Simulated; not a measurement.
MgTe (F-43m): refractive index against wavelength

The refractive index of MgTe (F-43m) below the direct gap (2.42 eV on the mesh) is read from one computed spectrum, n = √(Re ε).

Cell: a, b, c = 4.571, 4.571, 4.571 Å (primitive vectors), 2 atoms.

Method: PBE, independent particles, k-mesh 6×6×6 with interpolation inside its cells, Gaussian parameter 0.1 eV.

Launch of the response step: `dft run input.yaml --threads 4 --pin off --max-ram 8192MiB --backend cpu --events-out ev --progress --plain --runs-dir out`. The run took 13 s, on 4 threads of AMD EPYC (Zen 3), on a shared host.

```
wavelength (nm)  photon energy E (eV)       n
           3000                 0.413  2.4677
           2000                 0.620  2.4772
           1550                 0.800  2.4888
           1310                 0.946  2.5008
           1064                 1.165       ?
            850                 1.459  2.5633
```

In the single-oscillator model n² − 1 = E₀E_d/(E₀² − E²), so 1/(n² − 1) = E₀/E_d − E²/(E₀E_d) is linear in E².

Working, on the rows shown:

| x = E² (eV²) | y = 1/(n² − 1) |
| --- | --- |
| 0.170801 | 0.196481 |
| 0.384302 | 0.194684 |
| 0.639837 | 0.192525 |
| 0.895757 | 0.190331 |
| 2.12762 | 0.179517 |

Means: x̄ = 0.84366, ȳ = 0.19071. Σ(x − x̄)(y − ȳ) = -0.02047, Σ(x − x̄)² = 2.357. Slope = -0.02047 / 2.357 = -0.008686; intercept = ȳ − slope · x̄ = 0.19804. Turned back into n, the line misses the rows shown by at most 0.00042.

What does the fit predict for the withheld row, and how well does it do?

At x = 1.3578 the line gives y = 0.18624, that is 2.5238. The run gave 2.5233, so the interpolation is off by 0.00046, 0.5 % of the range in the table.

Refitted with all rows, the slope is -0.008673 and the intercept 0.19804. These give E₀ = √(intercept/−slope) = 4.78 eV and E_d = E₀/intercept = 24.1 eV; E₀ is 2.0 times the direct gap. The electronic limit at long wavelengths, without lattice vibrations, is n = √(1 + 1/intercept) = 2.460. Excitons are left out and so are local fields; PBE gaps are as a rule too small. Spin-orbit coupling is left out.

[Logs are printed without paths, hosts, clocks, repeated set-up lines and the standing remarks that a program may print on its own settings, such as how far it seeks lower states.]
